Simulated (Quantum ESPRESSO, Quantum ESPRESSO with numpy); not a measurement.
## CdBr2: Seebeck coefficient, 600 K against p-type doping, fitted and tested on a withheld row

The database entry behind the starting cell has ideal inner coordinates that were not refined, so it need not match the best structure at ambient conditions.

System: CdBr2, 1 Cd and 2 Br in the cell, space group R-3m. Cell as run: a = 6.501, b = 6.501, c = 6.501 Å, angles 35.1, 35.1, 35.1°, 3 atoms. From the study “Band extrema and thermoelectric coefficients of CdBr2”.

Method: DFT LDA, scalar-relativistic, plane waves, GBRV ultrasoft pseudopotentials (Quantum ESPRESSO 7.5). Settings shared by all rows: cutoff 40 Ry. Semilocal functionals usually give gaps that are too small, and light masses that are too light along with them. Spin–orbit coupling is left out, which can shift and split bands of the heavier elements. If the crystal is layered, the relaxed spacing and all that follows from it lack the dispersion forces that bind the layers.

Mean of the diagonal.

Computed values, one withheld:

```csv
p-type doping (cm⁻³),"Seebeck coefficient, 600 K (μV/K)"
1.000e17,1031.6
1.000e18,?
3.000e18,738.5
1.000e19,634.8
3.000e19,540.2
1.000e20,436.7
3.000e20,342.9
1.000e21,242.0
```

Q: What Seebeck coefficient, 600 K should the row at p-type doping = 1.000e18 cm⁻³ hold? Fit a suitable law to the other rows.

**Law.** For a non-degenerate semiconductor the Seebeck coefficient moves by (k/e) ln 10 = 198 μV/K for each decade of carriers, a straight line in log10 n. Only rows with |S| over 200 μV/K (a picked bound, near the onset of degeneracy) and past any maximum of |S| are used. In symbols, S = c0 + c1 log10 n, with Seebeck coefficient, 600 K in μV/K.

**Fit.** Least squares on 7 rows: the means are 19.3473 for log10 n and 566.671 for the value; the sums about the means are Sxx = 10.8383 and Sxy = -2142.18. So c1 = Sxy/Sxx = -197.648 and c0 = 566.671 − c1 × 19.3473 = 4390.62.

```csv
p-type doping (cm⁻³),log10 n,computed,fit,computed − fit
1.000e17,17,1031.6,1030.60,1.00
3.000e18,18.477,738.5,738.68,-0.18
1.000e19,19,634.8,635.31,-0.51
3.000e19,19.477,540.2,541.03,-0.83
1.000e20,20,436.7,437.66,-0.96
3.000e20,20.477,342.9,343.38,-0.48
1.000e21,21,242.0,240.01,1.99
```

The slope is -198 μV/K a decade, 100 % of the non-degenerate 198.

**Prediction.** At p-type doping = 1.000e18 cm⁻³, log10 n = 18, so the law predicts 832.96 μV/K. The computed value is 833.2 μV/K, 0.24 above the prediction (under 0.1 % of it). The row lies between fitted rows, so this is an interpolation. The miss is smaller than the rms residual of the fit, 1.01.

Wall times in the study that this comes from, which may hold more runs than are used here (Quantum ESPRESSO's pw.x, LDA, CdBr2, 3 atoms, cutoff 40 Ry), all on 4 MPI ranks of Arm Neoverse V1, shared host:

| run | k-mesh | dense mesh | runs | wall time |
| --- | --- | --- | --- | --- |
| SCF | 6×6×6 | – | 2 | 19 s each |
| cell relaxation | 6×6×6 | – | 1 | 4.3 min |
| states at fixed density | 12×12×12 | 12×12×12 | 1 | 90 s |
| bands at fixed density | – | – | 4 | 17 to 97 s each |

Each time is that of one step. Some steps read the files of earlier runs, which need not all be listed here.

[Launcher and loader lines and one remark on files are left out of these logs.]

[Logs are printed without paths, hosts, clocks, repeated set-up lines and the standing remarks that a program may print on its own settings, such as how far it seeks lower states.]

[Hosts, paths, dates, database ids (printed as entryN), source tags and the programs' standing remarks are cut or masked in the printed files.]
